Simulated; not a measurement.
## Tetragonal MoOPO4: orbital moments and g values

Wanted: g and the hyperfine couplings of tetragonal MoOPO4. The results are then compared with published measurements.

Main program and level: unnamed code; DFT, PBEsol+U, plane-wave PAW, PAW set soft_2, collinear spin, scalar-relativistic.

## Step 1: The structure

The structure is tetragonal, space group P4/n (No. 85). Conventional cell: a = 6.206 Å, b = 6.206 Å, c = 4.214 Å, α = 90.00°, β = 90.00°, γ = 90.00°. Nearest to Mo lie 5 O at 1.68 to 1.98 Å. Nearest to P lie 4 O at 1.53 Å. O has 1 P at 1.53 Å and 1 Mo at 1.98 Å nearest. Nearest to O lie 1 Mo at 1.68 Å. Farther neighbours and most contacts between anions are not listed.

The structure is a relaxed one from the Materials Project, so its cell can be off by a few per cent.

The 2 Mo moments of the cell that is run start parallel. In a paramagnet exchange averages the ions' tensors into one line, which the cell's tensor stands for; it tells nothing where the spins pair up instead.

## Step 2: Ground state and spin-orbit pass

One collinear run gives the spin density, also at the nuclei; a second pass then couples the two spin channels by spin-orbit coupling for several directions of the moment, which gives orbital moments and direction energies. U = 3 eV on Mo is meant to offset the tendency of semilocal functionals to spread the spin.

input.yaml

```yaml
crystal:
  lattice:
    - [6.20613052, 0.0, 0.0]
    - [0.0, 6.20613052, 0.0]
    - [0.0, 0.0, 4.21419894]
  atoms:
    - { symbol: Mo, position: [0.5, 0.0, 0.19462736], spin: 1.0 }
    - { symbol: Mo, position: [0.0, 0.5, 0.80537264], spin: 1.0 }
    - { symbol: P, position: [0.0, 0.0, 0.5] }
    - { symbol: P, position: [0.5, 0.5, 0.5] }
    - { symbol: O, position: [0.80708682, 0.94413766, 0.29057601] }
    - { symbol: O, position: [0.44413766, 0.69291318, 0.29057601] }
    - { symbol: O, position: [0.55586234, 0.30708682, 0.29057601] }
    - { symbol: O, position: [0.19291318, 0.05586234, 0.29057601] }
    - { symbol: O, position: [0.0, 0.5, 0.20313866] }
    - { symbol: O, position: [0.5, 0.0, 0.79686134] }
    - { symbol: O, position: [0.30708682, 0.44413766, 0.70942399] }
    - { symbol: O, position: [0.94413766, 0.19291318, 0.70942399] }
    - { symbol: O, position: [0.05586234, 0.80708682, 0.70942399] }
    - { symbol: O, position: [0.69291318, 0.55586234, 0.70942399] }
magnetization:
  spin_polarized: true
kpoints:
  mp_grid: { grid: [3, 3, 4] }
scf:
  lower_state_search: "off"
  occupations: { method: fermi_dirac, width: 0.01 }
hamiltonian:
  xc: pbesol
  hubbard: [{ species: Mo, l: d, u_eff: 3 }]
output:
  efg:
    contact_densities: true
    quadrupole_moments_barn: { Mo: -0.022, O: -0.02558 }
  forces: true
  eigenstates:
    nscf_kmesh: { grid: [3, 3, 4] }
    top_band: c65
    magnetocrystalline_anisotropy:
      directions: [[1, 0, 0], [0, 1, 0], [0, 0, 1], [1, 1, 0], [1, 0, 1], [0, 1, 1]]
# [... lines on directions and stored grids left out ...]
```

Started as:

```bash
> dft run input.yaml --threads 4 --pin off --max-ram 9216MiB --backend cpu --events-out ev --progress --plain --runs-dir out
```

Numbers of over 12 decimals in the logs are rounded to 6 here.

The log of the run:

```text
[...]
Mo: output.efg is read without spin–orbit coupling, which moves field gradients at and beside such atoms by some per cent and up to a factor of two; PAW files take it under magnetization.noncollinear and magnetization.spin_orbit
Engine: dft, x86_64-unknown-linux-gnu
Pseudopotentials: kind: paw
Pseudopotential: Mo, paw, valence charge 14, recommended cutoff 420 eV (normal), Mo.paw
Pseudopotential: P, paw, valence charge 5, recommended cutoff 420 eV (normal), P.paw
Pseudopotential: O, paw, valence charge 6, recommended cutoff 420 eV (normal), O.paw
Functional definition: PBEsol
  exchange = pbesol_x
  correlation = pbesol_c
Crystal: 14 atoms, lattice volume = 162.314 Å³
Basis set: ecut = 420 eV, 3179 PW (Γ), exchange–correlation on 90×90×60 points (8 copies of the dense FFT grid, shifted against one another)
Bands: 64, of which v1, the nominal top of the filled ones, is band 49 counted from 1 (48 counted from 0)
Symmetry: 8 space group operations
Space group: P4/n (ITA 85), of the structure as read, at distance tolerance 5.5e-5 Å
Magnetic group: BNS 85.59 (UNI 719), of the structure as read, at distance tolerance 5.5e-5 Å
k-points: 9 of 36
Non-local potential: Mo, projectors of the file, l = 0: 3, l = 1: 2, l = 2: 2, l = 3: 1
Non-local potential: P, projectors of the file, l = 0: 2, l = 1: 2, l = 2: 2
Non-local potential: O, projectors of the file, l = 0: 2, l = 1: 2, l = 2: 1
PAW form: soft (Blöchl's): semilocal exchange-correlation on the pseudo side does not see the compensation charge
PAW frozen core: Mo, regenerated for the run's functional, and the local potential with it (the file was generated under x = pbe(κ = 0.804, μ = 0.219515), c = pbe(β = 0.066725))
PAW frozen core: P, regenerated for the run's functional, and the local potential with it (the file was generated under x = pbe(κ = 0.804, μ = 0.219515), c = pbe(β = 0.066725))
PAW frozen core: O, regenerated for the run's functional, and the local potential with it (the file was generated under x = pbe(κ = 0.804, μ = 0.219515), c = pbe(β = 0.066725))
PAW one-centre angular grid: Mo, 590 points (default); XC on 64 Gauss nodes
PAW one-centre angular grid: P, 110 points (default); XC on 64 Gauss nodes
PAW one-centre angular grid: O, 110 points (default); XC on 64 Gauss nodes
Initial density: superposition of atomic densities (chi_scale 0.1, normalization cell, long waves kept (reshape's long-wave potential 0.01 eV rms))
Starting moments: Σ|m| = 2 μB on 2 of 14 sites
Initial wavefunctions: pseudopotential atomic-orbital guess
Functional: x = pbesol(κ = 0.804, μ = 0.123457), c = pbesol(β = 0.046)
SCF iter   1: F=—  HF=-16888.246705 eV  |F-HF|=—  |Δ(HF+E_count)|=         —  Δρ=7.70e-2 (↑7.70e-2 ↓7.20e-2)  dr2=3.55e1  dr2_m=5.02e-1  M=2.000 μB ∫|m|=2.353 μB  β_m=0.30  ethr=3.10e-3  ⟨swp⟩=7.4  Hψ=5216  notcnv=0  defer=6
preconditioner: auto → Resta (q_TF=auto, 2.508 Å⁻¹)  ε∞=4.0  [insulator: Δε(μ)=0.681 eV  Ē_g=15.249 eV  σ=0.010 eV  W_gap=1.00  n_scr=38 (ndim 8)  ℏωp=26.4 eV  f_vac=0.000  D(μ)=0.00/eV (n_scr^D=0)  ε∞_Penn≈4.0]
spin=Collinear: Resta preconditioning applied to the charge; magnetization (m = ρ↑ − ρ↓) channel mixes plain (no charge-response kernel on spin).
SCF iter   2: F=—  HF=-16881.596854 eV  |F-HF|=—  |Δ(HF+E_count)|=    6.65e0  Δρ=3.73e-2 (↑3.73e-2 ↓3.33e-2)  dr2=6.16e0  dr2_m=2.56e-1  M=2.000 μB ∫|m|=2.443 μB  β_m=0.30  ethr=3.10e-3  ⟨swp⟩=3.1  Hψ=2373  notcnv=0  defer=137
SCF iter   3: F=—  HF=-16880.663048 eV  |F-HF|=—  |Δ(HF+E_count)|=   9.34e-1  Δρ=2.07e-2 (↑2.07e-2 ↓1.96e-2)  dr2=7.80e-1  dr2_m=1.24e-1  M=2.000 μB ∫|m|=2.452 μB  β_m=0.30  ethr=3.10e-3  ⟨swp⟩=2.7  Hψ=1959  notcnv=0  defer=138
SCF iter   4: F=—  HF=-16880.712590 eV  |F-HF|=—  |Δ(HF+E_count)|=   4.95e-2  Δρ=1.07e-2 (↑1.07e-2 ↓1.06e-2)  dr2=2.38e-1  dr2_m=6.71e-2  M=2.000 μB ∫|m|=2.419 μB  β_m=0.30  ethr=7.96e-4  ⟨swp⟩=2.8  Hψ=1517  notcnv=0  defer=140
SCF iter   5: F=—  HF=-16880.789508 eV  |F-HF|=—  |Δ(HF+E_count)|=   7.69e-2  Δρ=6.73e-3 (↑5.67e-3 ↓6.73e-3)  dr2=1.10e-1  dr2_m=3.54e-2  M=2.000 μB ∫|m|=2.419 μB  β_m=0.30  ethr=2.43e-4  ⟨swp⟩=2.9  Hψ=1817  notcnv=0  defer=140
SCF iter   6: F=—  HF=-16880.807846 eV  |F-HF|=—  |Δ(HF+E_count)|=   1.83e-2  Δρ=4.09e-3 (↑3.60e-3 ↓4.09e-3)  dr2=5.39e-3  dr2_m=2.01e-2  M=2.000 μB ∫|m|=2.401 μB  β_m=0.30  ethr=1.13e-4  ⟨swp⟩=2.7  Hψ=1770  notcnv=0  defer=140
SCF iter   7: F=—  HF=-16880.831506 eV  |F-HF|=—  |Δ(HF+E_count)|=   2.37e-2  Δρ=2.93e-3 (↑2.66e-3 ↓2.93e-3)  dr2=1.28e-3  dr2_m=1.12e-2  M=2.000 μB ∫|m|=2.390 μB  β_m=0.30  ethr=5.50e-6  ⟨swp⟩=3.2  Hψ=2074  notcnv=0  defer=140
Mixer restart at iter 7: flushing history
spin-set hold released at iteration 7 (site moments contracting): the magnetisation degrees of freedom join the quasi-Newton model from the next iteration; the mixer history was flushed
SCF iter   8: F=—  HF=-16880.843547 eV  |F-HF|=—  |Δ(HF+E_count)|=   1.20e-2  Δρ=2.14e-3 (↑2.02e-3 ↓2.14e-3)  dr2=7.70e-4  dr2_m=6.20e-3  M=2.000 μB ∫|m|=2.381 μB  β_m=0.65  ethr=1.31e-6  ⟨swp⟩=2.1  Hψ=2008  notcnv=0  defer=140
SCF iter   9: F=—  HF=-16880.858462 eV  |F-HF|=—  |Δ(HF+E_count)|=   1.49e-2  Δρ=9.26e-4 (↑5.02e-4 ↓9.26e-4)  dr2=3.00e-3  dr2_m=1.04e-4  M=2.000 μB ∫|m|=2.353 μB  β_m=0.54  ethr=7.86e-7  ⟨swp⟩=3.2  Hψ=2431  notcnv=0  defer=140
SCF iter  10: F=—  HF=-16880.858026 eV  |F-HF|=—  |Δ(HF+E_count)|=   4.36e-4  Δρ=2.81e-4 (↑2.81e-4 ↓1.98e-4)  dr2=7.90e-5  dr2_m=6.38e-5  M=2.000 μB ∫|m|=2.347 μB  β_m=0.65  ethr=7.86e-7  ⟨swp⟩=2.1  Hψ=1962  notcnv=0  defer=140
SCF iter  11: F=—  HF=-16880.858092 eV  |F-HF|=—  |Δ(HF+E_count)|=   6.65e-5  Δρ=1.79e-4 (↑1.00e-4 ↓1.79e-4)  dr2=4.22e-5  dr2_m=2.17e-5  M=2.000 μB ∫|m|=2.342 μB  β_m=0.74  ethr=8.06e-8  ⟨swp⟩=2.1  Hψ=1751  notcnv=0  defer=140
SCF iter  12: F=—  HF=-16880.858119 eV  |F-HF|=—  |Δ(HF+E_count)|=   2.63e-5  Δρ=4.33e-5 (↑4.33e-5 ↓3.91e-5)  dr2=7.05e-7  dr2_m=2.32e-6  M=2.000 μB ∫|m|=2.335 μB  β_m=0.87  ethr=4.30e-8  ⟨swp⟩=2.0  Hψ=1660  notcnv=0  defer=140
SCF iter  13: F=—  HF=-16880.858121 eV  |F-HF|=—  |Δ(HF+E_count)|=   2.83e-6  Δρ=1.48e-5 (↑1.48e-5 ↓9.65e-6)  dr2=1.66e-7  dr2_m=1.76e-7  M=2.000 μB ∫|m|=2.333 μB  β_m=0.93  ethr=7.20e-10  ⟨swp⟩=2.9  Hψ=2153  notcnv=0  defer=140
iter 14 did not close the SCF: its close was put off for a magnetic moment that had not settled (scf_convergence_deferred on its scf_iter line)
SCF iter  14: F=-16880.858122 eV  HF=-16880.858122 eV  |F-HF|=4.19e-9  |Δ(HF+E_count)|=   1.98e-7  Δρ=2.36e-6 (↑2.09e-6 ↓2.36e-6)  dr2=1.87e-8  dr2_m=3.11e-9  M=2.000 μB ∫|m|=2.332 μB  β_m=0.95  ethr=1.02e-10  ⟨swp⟩=20.5  Hψ=9501  notcnv=0
SCF iter  15: F=-16880.858122 eV  HF=-16880.858122 eV  |F-HF|=3.89e-10  |Δ(HF+E_count)|=   4.08e-9  Δρ=6.05e-7 (↑6.05e-7 ↓4.33e-7)  dr2=1.49e-9  dr2_m=9.75e-11  M=2.000 μB ∫|m|=2.332 μB  ethr=1.91e-11  ⟨swp⟩=6.4  Hψ=6592  notcnv=0
SCF 1 converged in 15 iterations: F = -16880.858122 eV  dr2 = 1.49e-9
  greatest PAW one-centre occupation: 0.999 electrons in one spin orbital (limit 2), on the Mo atom at site 1 (counted from 0), in its partial waves of l = 0
NSCF: frozen V_eff on 9 k-points
Magnetocrystalline anisotropy: 0 of 9 k-points coupled
Magnetocrystalline anisotropy: 9 of 9 k-points coupled
SCF converged after 15 iterations
Magnetization: 2.0000 μB (50.0000 up, 48.0000 down)
Absolute magnetization: 2.3386 μB (∫|ρ↑−ρ↓|, with the PAW one-centre terms)
Spin contamination: 0.0118 ħ² per cell (⟨S²⟩ above its minimum at these occupations)
Per-site moments (μB) at R_I (Å): [(0.402072, 0.691459), (0.402072, 0.691459), (0.00531263, 0.629990), (0.00531263, 0.629990), (0.017470, 0.629990), (0.017470, 0.629990), (0.017470, 0.629990), (0.017470, 0.629990), (-0.054195, 0.691459), (-0.054195, 0.691459), (0.017470, 0.629990), (0.017470, 0.629990), (0.017470, 0.629990), (0.017470, 0.629990)]
Free energy (F): -16880.858122 eV
Harris-Foulkes:  -16880.858122 eV  (|F-HF|=3.89e-10)
Internal energy: -16880.858122 eV  (E = F + TS)
E sigma→0 (E₀):  -16880.858122 eV
Fermi energy:    8.487411 eV
[...]
--- Forces (eV/Å), atoms counted from 1 ---
  atom   1  Mo     0.00000000     0.00000000     0.51855421
  atom   2  Mo     0.00000000     0.00000000    -0.51855421
  atom   3  P     -0.00000000     0.00000000     0.00000000
  atom   4  P     -0.00000000     0.00000000     0.00000000
  atom   5  O     -0.45633297    -0.12538703    -0.31624949
  atom   6  O     -0.12538703     0.45633297    -0.31624949
  atom   7  O      0.12538703    -0.45633297    -0.31624949
  atom   8  O      0.45633297     0.12538703    -0.31624949
  atom   9  O      0.00000000     0.00000000     0.43251126
  atom  10  O      0.00000000     0.00000000    -0.43251126
  atom  11  O     -0.45633297    -0.12538703     0.31624949
  atom  12  O     -0.12538703     0.45633297     0.31624949
  atom  13  O      0.12538703    -0.45633297     0.31624949
  atom  14  O      0.45633297     0.12538703     0.31624949
  max |Σ_I F_I| component: 1.67e-16 eV/Å
--- PAW observables at the nuclei: V_zz in 10²¹ V/m², potentials from the cell's mean, atoms counted from 1 ---
  atom   1  Mo V_zz =   +19.717641   η = 0.0000   by run symmetry: allowed   C_q = -10.4889 MHz
            electrostatic potential = -6346.142144 V   contact ρ = 594328.545784 e/Å³   contact ρ_s (e/Å³): all electrons -2.296297, valence -1.116974
  atom   2  Mo V_zz =   +19.717641   η = 0.0000   by run symmetry: allowed   C_q = -10.4889 MHz
            electrostatic potential = -6346.142144 V   contact ρ = 594328.545784 e/Å³   contact ρ_s (e/Å³): all electrons -2.296297, valence -1.116974
  atom   3  P  V_zz =    +0.903955   η = 0.0000   by run symmetry: allowed
            electrostatic potential = -1491.031138 V   contact ρ = 15948.558970 e/Å³   contact ρ_s (e/Å³): all electrons +0.285641, valence +0.281121
  atom   4  P  V_zz =    +0.903955   η = 0.0000   by run symmetry: allowed
            electrostatic potential = -1491.031138 V   contact ρ = 15948.558970 e/Å³   contact ρ_s (e/Å³): all electrons +0.285641, valence +0.281121
[...]
atom   9  O  V_zz =    +0.216454   η = 0.0000   by run symmetry: allowed   C_q = -0.1339 MHz
            electrostatic potential = -621.440648 V   contact ρ = 2147.187225 e/Å³   contact ρ_s (e/Å³): all electrons -0.055831, valence -0.166633
  atom  10  O  V_zz =    +0.216454   η = 0.0000   by run symmetry: allowed   C_q = -0.1339 MHz
            electrostatic potential = -621.440648 V   contact ρ = 2147.187225 e/Å³   contact ρ_s (e/Å³): all electrons -0.055831, valence -0.166633
[...]
--- Band table (eV; the first three rows and the last of 18) ---
[...]
Occupation matrices written to <dir>
```

The job ended after 31 s (4 threads of Intel Xeon 6975P-C (Granite Rapids), shared host; peak memory 0.88 GiB).

The cell carries 2.00 μB, S = 1/2 on each ion. Mo (atom 1) has 5 O at 1.68 to 1.98 Å round it and 0.40 μB in its sphere.

The spin-orbit pass, by direction of the magnetisation (its table summed over the atoms):

```tsv
direction	energy (meV)	orbital moment (μB)	on atom 2 (μB)
[1 0 0]	0.0000	-0.0816	-0.0356
[0 1 0]	0.0000	-0.0816	-0.0356
[0 0 1]	0.1138	-0.1148	-0.0644
[1 1 0]	0.0000	-0.0816	-0.0356
[1 0 1]	0.0569	-0.0982	-0.0500
[0 1 1]	0.0569	-0.0982	-0.0500
```

With g(n) = 2.0023 + L(n)/S, L and S summed over the cell's ions (S = 1), fitted to a symmetric tensor and averaged over the point group, the principal values are:

```tsv
g	axis x	axis y	axis z
1.8876	0.00	0.00	1.00
1.9207	0.00	1.00	0.00
1.9207	1.00	0.00	0.00
```

One ion alone (atom 2, its own sphere) gives ⊥ 1.931, ∥ 1.874. The cell's tensor adds the ligands' share.

For S = 1/2 there is no zero-field splitting, so the direction energies aren't used.

The pass rescales the exchange-correlation response across the spin axis so that a rigid rotation costs nothing. Here the factor is 1.79, far enough from one to make the direction energies doubtful; g depends on them less.

Contact couplings, A_iso = (4μ₀/3h) μB g_N μN ρ_s(0)/2S, with the ion's S:

```tsv
atom	nucleus	atoms with this value	A_iso (MHz)
1	⁹⁵Mo	2	99.5
3	³¹P	2	76.6
9	¹⁷O	2	5.0
5	¹⁷O	8	-1.4
```

The ion's own value rests on core polarisation and comes out too small in this program at this level.

## Step 3: The ladder

No level is known beforehand to be right for these quantities, so the functional, U, numerical settings and the positions are varied. All functionals run on PAW datasets made for PBE.

Times are on 4 threads of Intel Xeon 6975P-C (Granite Rapids), shared host.

```tsv
run	mesh	time	moment (μB)	g₁	g₂	g₃	A_iso ⁹⁵Mo (MHz)	A_iso ³¹P (MHz)
PBEsol+U Mo 3 eV	3×3×4	31 s	1.00	1.8876	1.9207	1.9207	99.5	76.6
PBEsol	3×3×4	34 s	1.00	1.8887	1.9243	1.9243	94.2	103.4
LDA	3×3×4	11 s	1.00	1.8836	1.9179	1.9179	78.4	101.1
PBEsol+U Mo 1.5 eV	3×3×4	29 s	1.00	1.8884	1.9223	1.9223	96.8	88.2
r2SCAN	3×3×4	16 s	1.00	-	-	-	140.7	90.6
PBEsol+U Mo 3 eV, relaxed positions	3×3×4	29 s	1.00	1.8885	1.9186	1.9186	98.3	93.0
PBEsol+U Mo 3 eV, coarser mesh	2×2×3	27 s	1.00	1.8875	1.9200	1.9200	97.4	90.2
PBEsol+U Mo 3 eV, finer mesh	4×4×5	33 s	1.00	1.8875	1.9206	1.9206	99.4	76.0
PBEsol+U Mo 3 eV, 50 % more empty bands	3×3×4	29 s	1.00	1.8878	1.9209	1.9209	99.5	76.6
PBEsol+U Mo 3 eV, cutoff 750 eV	3×3×4	34 s	1.00	1.8876	1.9207	1.9207	99.4	76.6
PBEsol+U Mo 3 eV, cutoff 350 eV	3×3×4	27 s	1.00	1.8874	1.9205	1.9205	99.7	76.5
PBEsol+U Mo 3 eV, smearing 0.05 eV	3×3×4	29 s	1.00	1.8876	1.9207	1.9207	99.5	76.6
LDA+U Mo 3 eV	3×3×4	11 s	1.00	1.8825	1.9135	1.9135	82.7	73.4
HSE06	2×2×3	23 s	1.00	-	-	-	132.4	74.3
```

## Step 4: A poor choice and what it does

One setting is now spoilt on purpose, to see whether the program objects and how far the results move.

Changes to input.yaml since step 2:

```diff
@@ -37,5 +37,4 @@
     nscf_kmesh: { grid: [3, 3, 4] }
-    top_band: c65
+    top_band: c13
     magnetocrystalline_anisotropy:
       directions: [[1, 0, 0], [0, 1, 0], [0, 0, 1], [1, 1, 0], [1, 0, 1], [0, 1, 1]]
-# [... lines on directions and stored grids left out ...]
```

The log of the run:

```text
[...]
Mo: output.efg is read without spin–orbit coupling, which moves field gradients at and beside such atoms by some per cent and up to a factor of two; PAW files take it under magnetization.noncollinear and magnetization.spin_orbit
Engine: dft, x86_64-unknown-linux-gnu
Pseudopotentials: kind: paw
Pseudopotential: Mo, paw, valence charge 14, recommended cutoff 420 eV (normal), Mo.paw
Pseudopotential: P, paw, valence charge 5, recommended cutoff 420 eV (normal), P.paw
Pseudopotential: O, paw, valence charge 6, recommended cutoff 420 eV (normal), O.paw
Functional definition: PBEsol
  exchange = pbesol_x
  correlation = pbesol_c
Crystal: 14 atoms, lattice volume = 162.314 Å³
Basis set: ecut = 420 eV, 3179 PW (Γ), exchange–correlation on 90×90×60 points (8 copies of the dense FFT grid, shifted against one another)
[...]
atom   1  Mo V_zz =   +19.717644   η = 0.0000   by run symmetry: allowed   C_q = -10.4890 MHz
            electrostatic potential = -6346.142144 V   contact ρ = 594328.545814 e/Å³   contact ρ_s (e/Å³): all electrons -2.296295, valence -1.116971
  atom   2  Mo V_zz =   +19.717644   η = 0.0000   by run symmetry: allowed   C_q = -10.4890 MHz
            electrostatic potential = -6346.142144 V   contact ρ = 594328.545814 e/Å³   contact ρ_s (e/Å³): all electrons -2.296295, valence -1.116971
[...]
atom   4  P  V_zz =    +0.903955   η = 0.0000   by run symmetry: allowed
            electrostatic potential = -1491.031140 V   contact ρ = 15948.558974 e/Å³   contact ρ_s (e/Å³): all electrons +0.285641, valence +0.281121
[...]
--- Band table (eV; the first three rows and the last of 18) ---
[...]
Occupation matrices written to <dir>
Error: eigenstates: no magnetocrystalline anisotropy is made: the bands end 7.3 eV over the Fermi level, and the spin–orbit coupling is known for bands that end 20 eV over it or higher: raise output.eigenstates.top_band. The table stands
[key lines of the parts left out:]
SCF converged after 15 iterations
Magnetization: 2.0000 μB (50.0000 up, 48.0000 down)
Free energy (F): -16880.858122 eV
Fermi energy:    8.487411 eV
```

Run time: 5.8 s. Hardware: 4 threads; peak memory 0.78 GiB.

The run ended with the error above. The fault: the empty bands end far under 20 eV over the Fermi level. The fix: ask for empty bands up to 20 eV above the Fermi level.

## Step 5: Comparison with measurements

```tsv
quantity	measured	calculated	run	agreement
g for the field perpendicular to c	1.926 ± 0.002 at 300 K [1]	1.921 (1.919 relaxed)	PBEsol+U Mo 3 eV	107 % of the shift from 2.0023
g for the field along c	1.889 ± 0.002 at 300 K [1]	1.888 (1.889 relaxed)	PBEsol+U Mo 3 eV	101 % of the shift from 2.0023
```

[1] X-band ESR; “J1-J2 square lattice antiferromagnetism in the orbitally quenched insulator MoOPO4” (2017; arxiv:1705.06433). In a concentrated magnet the measured line also shifts with demagnetisation and short-range order, most at low temperature and high field.

## Step 6: Summary of results

| Property | Result |
| --- | --- |
| spin | S = 1/2 on Mo (as for Mo⁵⁺ d¹), 5 O at 1.68 to 1.98 Å |
| g | ⊥ 1.9207, ∥ 1.8876 |
| A_iso on Mo, atom 1 | 99.5 MHz (⁹⁵Mo), unsettled: 78.4 to 140.7 over the runs |
| A_iso on P, atom 3 | 76.6 MHz (³¹P) |
| A_iso on O, atom 9 | 5.0 MHz (¹⁷O), unsettled: 3.2 to 7.2 over the runs |
| A_iso on O, atom 5 | -1.4 MHz (¹⁷O), unsettled: -10.9 to -0.5 over the runs |

What this shows: As a paramagnet of local spins, tetragonal MoOPO4 has S = 1/2 on each ion and g = ⊥ 1.9207, ∥ 1.8876 (PBEsol+U Mo 3 eV); the run puts the contact coupling on Mo at 99 MHz. Against experiment the calculated g values are off by up to 0.005. The shift is negative: in a shell less than half full the orbital moment opposes the spin. The mean g shift is -0.090 at U = 0 eV, -0.091 at U = 1.5 eV and -0.093 at U = 3 eV. The changes tried in mesh, the number of bands, cutoff and smearing move g by 0.0007 at most. Over the levels the principal g values move by up to 0.0107. The hybrid run has a coarser mesh, so its couplings may mix the effects of exchange and sampling. Relaxing moves the coupling on O (atom 5) from -1.4 to -2.6 MHz, so it isn't settled. Relaxing the positions moves the mean g by -0.0010. Orbital moments are counted in the atomic spheres alone. The contact coupling of a d ion comes from core polarisation, which the runs underestimate, at times by more than half, by the functional and perhaps by the program's treatment of the core; the orbital part of the hyperfine coupling isn't included. The parallel pattern is a device, not a claim about the crystal's order. In it the couplings also hold the fields sent by neighbouring ions, which cancel in part in other patterns, so they aren't those of a dilute ion.

Not shown: 1 run that did not converge and 1 run that was refused.

[Logs are printed without paths, hosts, clocks, repeated set-up lines and the standing remarks that a program may print on its own settings, such as how far it seeks lower states.]

[Hosts, paths, dates, database ids (printed as entryN), source tags and the programs' standing remarks are cut or masked in the printed files.]

[A later check with an all-electron program, on Mn²⁺ in one crystal, gave about the same coupling, so for Mn the shortfall against experiment is probably not the program's treatment of the core; other ions were not checked so.]
